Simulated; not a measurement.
# Ti5Al2C3 (R-3m) as a conductor: channels at the Fermi level

Is Ti5Al2C3 (R-3m) a good ballistic conductor along one low-index direction?

Program: an electronic-structure code. Level of theory: plane-wave DFT, PBEsol, PAW files; ballistic transport by layer matching (Landauer), zero bias. Results are calculated unless marked as measured.

## 1. Starting point

Symmetry: R-3m, No. 166, trigonal system. Conventional cell: a = 3.073 Å, b = 3.073 Å, c = 48.619 Å, α = 90.00°, β = 90.00°, γ = 120.00°. Nearest to Ti lie 6 C at 2.20 Å. Nearest to Ti lie 3 C at 2.07 Å and 3 Al at 2.92 Å and 3 Ti at 2.95 Å. Nearest to Ti lie 3 C at 2.11 Å and 3 Ti at 2.89 Å and 3 Al at 2.90 Å. Nearest to Al lie 6 Ti at 2.90 to 2.92 Å and 6 Al at 3.07 Å. Nearest to C lie 6 Ti at 2.07 to 2.20 Å. Nearest to C lie 6 Ti at 2.11 Å. Farther neighbours are not listed.

## 2. The bulk crystal

A single point of the primitive cell comes first: the pressure and the density of states show where the cell and the Fermi level stand.

input.yaml

```yaml
crystal:
  lattice:
    - [1.5365681492, 0.8871380346, 16.2062720596]
    - [-1.5365681492, 0.8871380346, 16.2062720596]
    - [0.0, -1.7742760691, 16.2062720596]
  atoms:
    - { symbol: Ti, position: [0.5, 0.5, 0.5] }
    - { symbol: Ti, position: [0.784806, 0.784806, 0.784806] }
    - { symbol: Ti, position: [0.690151, 0.690151, 0.690151] }
    - { symbol: Ti, position: [0.309849, 0.309849, 0.309849] }
    - { symbol: Ti, position: [0.215194, 0.215194, 0.215194] }
    - { symbol: Al, position: [0.596098, 0.596098, 0.596098] }
    - { symbol: Al, position: [0.403902, 0.403902, 0.403902] }
    - { symbol: C, position: [0.860022, 0.860022, 0.860022] }
    - { symbol: C, position: [0.139978, 0.139978, 0.139978] }
    - { symbol: C, position: [1.0, 0.0, 0.0] }
hamiltonian:
  xc: pbesol
scf:
  occupations: { method: fermi_dirac, width: 0.1 }
kpoints:
  mp_grid: { grid: [15, 15, 15] }
output:
  dos: { projected: false, e_range: [-8, 6], de: 0.05 }
  forces: true
  stress: true
```

Run with:

```bash
$ dft run input.yaml --threads 2 --pin off --max-ram 4096MiB --backend cpu --events-out ev --progress --plain --runs-dir out
```

Numbers of over 12 decimals in the logs are rounded to 6 here.

The program printed:

```text
basis.fft_grid_basis auto: the FFT boxes are laid along the combinations [[1, 0, -1], [0, 1, -1], [0, 0, 1]] of the cell's own vectors, 3.073, 3.073 and 16.303 Å long. The dense box has 24×24×120 points. Along the cell's own vectors, as sized, it would have 120×120×120, 25.00 times as many. Of the 12 symmetry operations that the crystal satisfies within crystal.symmetry.tolerance (time reversal apart; of a slab, thos [...]
Engine: dft, aarch64-unknown-linux-gnu
Pseudopotentials: kind: paw
Pseudopotential: Ti, paw, valence charge 12, recommended cutoff 420 eV (normal), Ti.paw
Pseudopotential: Al, paw, valence charge 3, recommended cutoff 420 eV (normal), Al.paw
Pseudopotential: C, paw, valence charge 4, recommended cutoff 420 eV (normal), C.paw
Functional definition: PBEsol
  exchange = pbesol_x
  correlation = pbesol_c
Crystal: 10 atoms, lattice volume = 132.549 Å³
Basis set: ecut = 420 eV, 2575 PW (Γ), FFT grids on a1−a3, a2−a3, a3, exchange–correlation on 48×48×240 points (8 copies of the dense FFT grid, shifted against one another)
Bands: 49, of which v1, the nominal top of the filled ones, is band 39 counted from 1 (38 counted from 0)
Symmetry: 12 space group operations
Space group: R-3m (ITA 166), of the structure as read, at distance tolerance 5.1e-5 Å
k-points: 344 of 3375
Non-local potential: Ti, projectors of the file, l = 0: 3, l = 1: 2, l = 2: 3, l = 3: 1
Non-local potential: Al, projectors of the file, l = 0: 2, l = 1: 2, l = 2: 1
Non-local potential: C, projectors of the file, l = 0: 2, l = 1: 2, l = 2: 1
PAW form: soft (Blöchl's): semilocal exchange-correlation on the pseudo side does not see the compensation charge
PAW frozen core: Ti, regenerated for the run's functional, and the local potential with it (the file was generated under x = pbe(κ = 0.804, μ = 0.219515), c = pbe(β = 0.066725))
PAW frozen core: Al, regenerated for the run's functional, and the local potential with it (the file was generated under x = pbe(κ = 0.804, μ = 0.219515), c = pbe(β = 0.066725))
PAW frozen core: C, regenerated for the run's functional, and the local potential with it (the file was generated under x = pbe(κ = 0.804, μ = 0.219515), c = pbe(β = 0.066725))
PAW one-centre angular grid: Ti, 590 points (default); XC on 64 Gauss nodes
PAW one-centre angular grid: Al, 110 points (default); XC on 64 Gauss nodes
PAW one-centre angular grid: C, 110 points (default); XC on 64 Gauss nodes
Initial density: superposition of atomic densities (neutral atoms: chi_scale 0, normalization atom), corrected by the library's trained network
Initial wavefunctions: pseudopotential atomic-orbital guess
Functional: x = pbesol(κ = 0.804, μ = 0.123457), c = pbesol(β = 0.046)
SCF iter   1: F=—  HF=-14166.740267 eV  |F-HF|=—  |Δ(HF+E_count)|=         —  Δρ=6.07e-3  dr2=6.97e-2  ethr=1.77e-3  ⟨swp⟩=5.2  Hψ=67075  notcnv=0  defer=26
preconditioner: auto → Kerker (q_TF=auto, 2.498 Å⁻¹)  [metal: Δε(μ)=0.007 eV  Ē_g=5.670 eV  σ=0.100 eV  W_gap=0.02  n_scr=36 (ndim 8)  ℏωp=19.9 eV  f_vac=0.000  D(μ)=3.36/eV (n_scr^D=10)]
SCF iter   2: F=—  HF=-14166.727664 eV  |F-HF|=—  |Δ(HF+E_count)|=   1.26e-2  Δρ=2.75e-3  dr2=1.57e-2  ethr=8.93e-5  ⟨swp⟩=2.3  Hψ=24095  notcnv=0
SCF iter   3: F=—  HF=-14166.724682 eV  |F-HF|=—  |Δ(HF+E_count)|=   2.98e-3  Δρ=4.43e-4  dr2=4.32e-4  ethr=2.01e-5  ⟨swp⟩=2.0  Hψ=22555  notcnv=0
SCF iter   4: F=—  HF=-14166.724636 eV  |F-HF|=—  |Δ(HF+E_count)|=   4.64e-5  Δρ=1.47e-4  dr2=7.10e-5  ethr=5.53e-7  ⟨swp⟩=2.3  Hψ=22462  notcnv=0
SCF iter   5: F=—  HF=-14166.724548 eV  |F-HF|=—  |Δ(HF+E_count)|=   8.84e-5  Δρ=3.36e-5  dr2=9.92e-6  ethr=9.10e-8  ⟨swp⟩=2.0  Hψ=22066  notcnv=0
SCF iter   6: F=—  HF=-14166.724547 eV  |F-HF|=—  |Δ(HF+E_count)|=   9.98e-7  Δρ=1.17e-5  dr2=6.20e-7  ethr=1.27e-8  ⟨swp⟩=2.0  Hψ=21529  notcnv=0
SCF iter   7: F=—  HF=-14166.724547 eV  |F-HF|=—  |Δ(HF+E_count)|=   3.91e-8  Δρ=8.13e-6  dr2=1.98e-7  ethr=1.28e-10  ⟨swp⟩=6.4  Hψ=63410  notcnv=0
SCF iter   8: F=-14166.724547 eV  HF=-14166.724547 eV  |F-HF|=1.94e-8  |Δ(HF+E_count)|=   2.12e-8  Δρ=1.43e-6  dr2=2.09e-8  ethr=1.28e-10  ⟨swp⟩=4.3  Hψ=52454  notcnv=0
SCF 1 converged in 8 iterations: F = -14166.724547 eV  dr2 = 2.09e-8
  greatest PAW one-centre occupation: 0.999 electrons in one spin orbital (limit 2), on the Ti atom at site 0 (counted from 0), in its partial waves of l = 0
SCF converged after 8 iterations
Free energy (F): -14166.724547 eV
Harris-Foulkes:  -14166.724547 eV  (|F-HF|=1.94e-8)
Internal energy: -14166.610964 eV  (E = F + TS)
E sigma→0 (E₀):  -14166.667755 eV
Entropy (-TS):   -0.113583 eV (-11.358 meV/atom)
Fermi energy:    11.795149 eV
--- Per-component energies (eV) ---
  E_band       = -768.667007
  E_kinetic    = 1676.192195
  E_local      = -7646.834504  (includes V_loc(G=0)·N_el)
  E_nonlocal   = 139.066312
  E_hartree    = 3393.859899
  E_xc         = -711.092032
  E_vxc        = -851.477440  (∫ρ·V_xc dr)
  E_paw        = -6303.448019  (= ΣΔE_a)
  E_vpaw       = -873.327979  (= ΣTr[D̂ρ^β])
  E_aug_tail   = 0.000603  (compensation charges beyond the density's cutoff)
  E_ewald      = -4715.153919
  E_core_change = 0.798501  (= ΣΔE_core)
  E_smearing   = -0.113583  (= −TS)
  E_closure    = -0.000000  (closes the sum)
  Σ components = -14166.724547   (vs F -14166.724547, Δ=0.00e0)
--- Forces (eV/Å), atoms counted from 1 ---
  atom   1  Ti     0.00000000     0.00000000    -0.00000000
  atom   2  Ti     0.00000000     0.00000000     0.04189583
  atom   3  Ti     0.00000000    -0.00000000    -0.15333816
  atom   4  Ti     0.00000000     0.00000000     0.15333816
  atom   5  Ti     0.00000000    -0.00000000    -0.04189583
  atom   6  Al     0.00000000    -0.00000000    -0.02277279
  atom   7  Al     0.00000000     0.00000000     0.02277279
  atom   8  C      0.00000000    -0.00000000    -0.13315484
  atom   9  C      0.00000000     0.00000000     0.13315484
  atom  10  C     -0.00000000     0.00000000    -0.00000000
  max |Σ_I F_I| component: 2.78e-17 eV/Å
--- Stress (GPa, compression-positive) ---
       -4.367495       0.000000       0.000000
        0.000000      -4.367495       0.000000
        0.000000       0.000000      -4.070031
  P = ⅓ Tr σ = -4.2683 GPa (-42.683 kbar)
--- Band table (eV; the first three rows and the last of 344) ---
  k-point 0: bands = [... 35 lower, 10.5748, 12.3182, 12.4992, 12.4992, 12.5246, 12.6679, 12.6679, 13.5655, ... 6 higher]
  k-point 1: bands = [... 35 lower, 10.5789, 12.2998, 12.3841, 12.5385, 12.5589, 12.5707, 12.7240, 13.3118, ... 6 higher]
  k-point 2: bands = [... 35 lower, 10.6153, 12.0192, 12.1775, 12.3046, 12.6584, 12.7314, 12.8739, 12.9213, ... 6 higher]
  k-point 343: bands = [... 35 lower, 10.3825, 12.3592, 12.3967, 12.4920, 12.5575, 12.5592, 12.7235, 13.3274, ... 6 higher]
```

The job ended after 59 s (2 threads of Arm Neoverse V2, shared host; peak memory 1.5 GiB; 1.9 min of CPU time).

Numbers from this step:

```yaml
free_energy: -14166.7245 eV
energy_at_zero_smearing: -14166.6678 eV
fermi_energy: 11.80 eV
pressure: -4.268 GPa
```

The density of states has structure finer than the step of the table below, so its rows give means over 0.5 eV, whole bins alone (the curve runs from -8 to 1.65 eV). Peaks (eV: height): -4.00: 7.58, -3.60: 7.24, -2.85: 11.7, -2.70: 14.7, -2.45: 15.7, -1.10: 9.32, -0.75: 11.1.

Cut short of the highest computed levels, where the bands run out. The density of states by energy, zero at the Fermi level; means over each step:

energy (eV), density of states (states/eV a cell) and a bar:
```
     -7.5        0.5 
     -7.0        0.8 #
     -6.5        0.9 #
     -6.0        0.9 #
     -5.5        1.4 ##
     -5.0        2.5 #####
     -4.5        3.7 ########
     -4.0        4.5 ##########
     -3.5        5.8 #############
     -3.0        7.8 ##################
     -2.5       12.5 ##############################
     -2.0        2.8 ######
     -1.5        4.3 #########
     -1.0        8.1 ###################
     -0.5        5.8 #############
      0.0        3.2 #######
      0.5        4.0 #########
      1.0        4.5 ##########
```

The pressure of -4.3 GPa shows that this functional would shrink the cell, by an amount that the stiffness sets; the lattice is kept as given.

## 3. Current along the normal of (001)

The cell is set up so that its first two vectors span the (001) plane. A perfect crystal passes every channel, so the count of right-moving states at the Fermi level is the result. The mesh across the current, 28×28, is finer than the density's, because channels open and close sharply across the zone. Energies from -0.27 to 0.27 eV in steps of 0.036 eV cover the slope of the Fermi function at 300 K, so the program can form a conductance.

System of this step: Ti5Al2C3. It takes space group R-3m (No. 166, trigonal). The conventional cell has a = 3.073 Å, b = 3.073 Å, c = 48.619 Å, α = 90.00°, β = 90.00°, γ = 120.00°. C has 6 Ti at 2.11 Å nearest. Ti has 3 C at 2.11 Å and 3 Ti at 2.89 Å and 3 Al at 2.90 Å nearest. Nearest to Al lie 6 Ti at 2.90 to 2.92 Å and 6 Al at 3.07 Å. Nearest to Ti lie 3 C at 2.07 Å and 3 Al at 2.92 Å and 3 Ti at 2.95 Å. C has 6 Ti at 2.07 to 2.20 Å nearest. Nearest to Ti lie 6 C at 2.20 Å. built on the (0 0 1) plane. Farther neighbours are not listed.

input.yaml

```yaml
crystal:
  lattice:
    - [3.0731362984, 0.0, 0.0]
    - [-1.5365681492, 2.6614141037, 0.0]
    - [1.5365681492, -0.8871380346, 16.2062720596]
  atoms:
    - { symbol: C, position: [0.0, 0.0, 0.0] }
    - { symbol: Ti, position: [0.309849, 0.690151, 0.070453] }
    - { symbol: Al, position: [0.596098, 0.403902, 0.211706] }
    - { symbol: Ti, position: [0.215194, 0.784806, 0.354418] }
    - { symbol: C, position: [0.860022, 0.139978, 0.419934] }
    - { symbol: Ti, position: [0.5, 0.5, 0.5] }
    - { symbol: C, position: [0.139978, 0.860022, 0.580066] }
    - { symbol: Ti, position: [0.784806, 0.215194, 0.645582] }
    - { symbol: Al, position: [0.403902, 0.596098, 0.788294] }
    - { symbol: Ti, position: [0.690151, 0.309849, 0.929547] }
hamiltonian:
  xc: pbesol
scf:
  occupations: { method: fermi_dirac, width: 0.1 }
kpoints:
  mp_grid: { grid: [15, 15, 3] }
output:
  transmission:
    leads: [[0, 0]]
    kmesh: [28, 28]
    e_range: [-0.27, 0.27]
    de: 0.036
```

The program printed:

```text
Warning: crystal.symmetry: narrowed to the stabiliser of the k-point mesh — unitary ops 12 → 4; excluded 8 operations that carry a point of the 15×15×3 mesh (shift [0, 0, 0]) off the mesh (the run samples exactly the mesh kpoints.mp_grid names, as under crystal.symmetry.detect: false, and its converged state has the mesh's symmetry, not the crystal's; ε∞, the Born charges and the force constants of a linear response (`dielectric:` by the response, `phonons.method: dfpt`) are averaged over those of the crystal's operations that the state keeps within a tolerance, where `mesh_tensors`, `unaveraged_element` or `gamma_mean_max_change_ev_ang2` stands beside them; [rest of the remark cut]
[...]
Crystal: 10 atoms, lattice volume = 132.549 Å³
Basis set: ecut = 420 eV, 2575 PW (Γ)
Bands: 49, of which v1, the nominal top of the filled ones, is band 39 counted from 1 (38 counted from 0)
Symmetry: 4 space group operations
k-points: 184 of 675
[...]
SCF iter   1: F=—  HF=-14166.740154 eV  |F-HF|=—  |Δ(HF+E_count)|=         —  Δρ=6.07e-3  dr2=6.97e-2  ethr=1.77e-3  ⟨swp⟩=5.2  Hψ=35951  notcnv=0  defer=13
[...]
SCF iter   8: F=-14166.724558 eV  HF=-14166.724559 eV  |F-HF|=2.19e-8  |Δ(HF+E_count)|=   2.83e-8  Δρ=1.44e-6  dr2=2.37e-8  ethr=1.28e-10  ⟨swp⟩=2.4  Hψ=18307  notcnv=0
SCF 1 converged in 8 iterations: F = -14166.724558 eV  dr2 = 2.37e-8
[...]
transmission: 440 of 4220 steps passed
transmission: 860 of 4220 steps passed
[...]
transmission: 4220 of 4220 steps passed
SCF converged after 8 iterations
Free energy (F): -14166.724558 eV
[...]
Internal energy: -14166.610976 eV  (E = F + TS)
E sigma→0 (E₀):  -14166.667767 eV
Entropy (-TS):   -0.113582 eV (-11.358 meV/atom)
Fermi energy:    11.795165 eV
[...]
--- Band table (eV; the first three rows and the last of 184) ---
  k-point 0: bands = [... 35 lower, 10.5748, 12.3182, 12.4992, 12.4992, 12.5247, 12.6679, 12.6679, 13.5655, ... 6 higher]
  k-point 1: bands = [... 35 lower, 10.4078, 12.3628, 12.4947, 12.4994, 12.4994, 12.6677, 12.6677, 13.5691, ... 6 higher]
  k-point 2: bands = [... 35 lower, 10.5790, 12.2998, 12.3841, 12.5385, 12.5589, 12.5707, 12.7240, 13.3118, ... 6 higher]
  k-point 183: bands = [... 35 lower, 10.1818, 10.3118, 10.5275, 11.0311, 11.0451, 13.3796, 13.6536, 14.0469, ... 6 higher]
--- Transmission ---
  basis      : 73 plane waves across, 20 finite elements along
  points     : 211, standing for a mesh of 28 x 28
  filling    : by the input's occupations and mesh, since the crystals that have channels conduct as metals do. If one of these is a semiconductor, that mesh has misplaced its level
  energies   : 16 from -0.270000 to 0.270000 eV about the Fermi level, 0.036000 eV apart; the leads are filled to 0.000000 eV, and channels, transmission and decay are at 0.018000 eV
  crystal 0  : Al2Ti5C3, at the sites [0, 0], period 16.2063 Å: whole cells are its period
    offset         : up to 0.0000 Å between an atom of the period and one for which it stands
    filled         : 1.0 meV over the level at which it is neutral
    channels       : 1.607143e-1 a spin
    conductance    : 1.3519e14 S/m² at 300 K; may be off by some 0.1 % by where its bands' edges are placed, 25.6 % from the k-mesh, 0.3 % from the distance to neutral
    slowest decay  : 0.0092 /Å at (0.2143, 0.1429)
```

It took 5 min on 2 threads; peak memory 0.98 GiB.

Numbers from this step:

* free energy: -14166.7246 eV
* cell area: 8.179 Å²
* ballistic conductance of the lead: 1.35e14 S/m²
* estimated errors of the lead's conductance: 0.1, 25.6, 0.3 % (band edges, k-mesh, distance from neutral)
* lead conductance per cell: 0.1427 G₀

Per spin. Open channels, zone mean, lead against energy, zero at the Fermi level:

```
energy (eV)  open channels, zone mean, lead
     -0.270                           0.168
     -0.234                           0.222
     -0.198                           0.199
     -0.162                           0.122
     -0.126                           0.107
     -0.090                           0.145
     -0.054                          0.0995
     -0.018                           0.122
      0.018                           0.161
      0.054                           0.184
      0.090                           0.161
      0.126                           0.191
      0.162                           0.153
      0.198                           0.168
      0.234                           0.214
      0.270                           0.199
```

Open channels over k1 and k2. At -0.0180 eV from the Fermi level (the log's summary may quote the solved energy on the other side of it).

Values, 12 rows by 16 columns, each cell a mean:
```
0.00 0.00 0.00 0.00 0.39 0.39 0.04 0.00 0.00 0.00 0.00 0.00 0.08 0.04 0.04 0.00
0.00 0.00 0.00 0.16 0.47 0.71 0.20 0.16 0.00 0.00 0.00 0.00 0.41 0.08 0.33 0.00
0.49 0.37 0.18 0.27 0.00 0.00 0.00 0.08 0.18 0.06 0.31 0.43 0.24 0.12 0.37 0.00
0.24 0.53 0.86 0.00 0.00 0.00 0.00 0.00 0.00 0.00 0.37 0.69 0.51 0.06 0.00 0.00
0.00 0.08 0.24 0.00 0.00 0.00 0.00 0.00 0.00 0.00 0.00 0.16 0.16 0.00 0.00 0.00
0.00 0.00 0.06 0.18 0.00 0.00 0.00 0.00 0.00 0.00 0.00 0.00 0.18 0.06 0.00 0.00
0.00 0.00 0.00 0.24 0.00 0.00 0.00 0.00 0.00 0.00 0.00 0.00 0.00 0.24 0.00 0.00
0.00 0.00 0.00 0.00 0.71 0.27 0.00 0.00 0.00 0.00 0.00 0.00 0.00 0.20 0.65 0.12
0.49 0.12 0.37 0.24 0.39 0.84 0.24 0.00 0.00 0.00 0.00 0.00 0.00 0.16 0.82 0.24
0.24 0.04 0.04 0.00 0.27 0.06 0.00 0.24 0.18 0.06 0.10 0.14 0.18 0.31 0.00 0.00
0.00 0.08 0.33 0.00 0.41 0.00 0.00 0.00 0.00 0.00 0.55 0.84 0.41 0.00 0.00 0.00
0.00 0.00 0.00 0.24 0.43 0.06 0.00 0.00 0.00 0.00 0.02 0.31 0.51 0.06 0.00 0.00
```
Columns: k1 (b1) from -0.5 to 0.464; rows upwards: k2 (b2) from -0.5 to 0.464.

K parallel (0, 0); listed up to 1.112 Å⁻¹. Im kz of the slowest decaying states against energy, zero at the Fermi level:

```
energy (eV)  decay 1 (Å⁻¹)  decay 2 (Å⁻¹)  decay 3 (Å⁻¹)  decay 4 (Å⁻¹)
     -0.270          0.231          0.780          0.853           1.06
     -0.234          0.232          0.779          0.845           1.06
     -0.198          0.233          0.778          0.836           1.06
     -0.162          0.234          0.776          0.827           1.06
     -0.126          0.234          0.774          0.818           1.07
     -0.090          0.233          0.773          0.808           1.07
     -0.054          0.233          0.771          0.799           1.07
     -0.018          0.232          0.769          0.789           1.07
      0.018          0.230          0.767          0.779           1.08
      0.054          0.228          0.764          0.769           1.08
      0.090          0.225          0.757          0.763           1.10
      0.126          0.222          0.746          0.760              -
      0.162          0.218          0.734          0.757              -
      0.198          0.213          0.722          0.754              -
      0.234          0.208          0.709          0.751           1.11
      0.270          0.201          0.696          0.748           1.11
```

The program's largest error estimate for it is 26 %, from the k-mesh.

By hand: G/A = G0 N/A = 7.748×10⁻⁵ S × 0.1427 / 8.179×10⁻²⁰ m² = 0.135×10¹⁵ S/m², with N the thermal mean of the channels per spin.

(Continued in part 2 of 2.)

[Logs are printed without paths, hosts, clocks, repeated set-up lines and the standing remarks that a program may print on its own settings, such as how far it seeks lower states.]

[Hosts, paths, dates, database ids (printed as entryN), source tags and the programs' standing remarks are cut or masked in the printed files.]
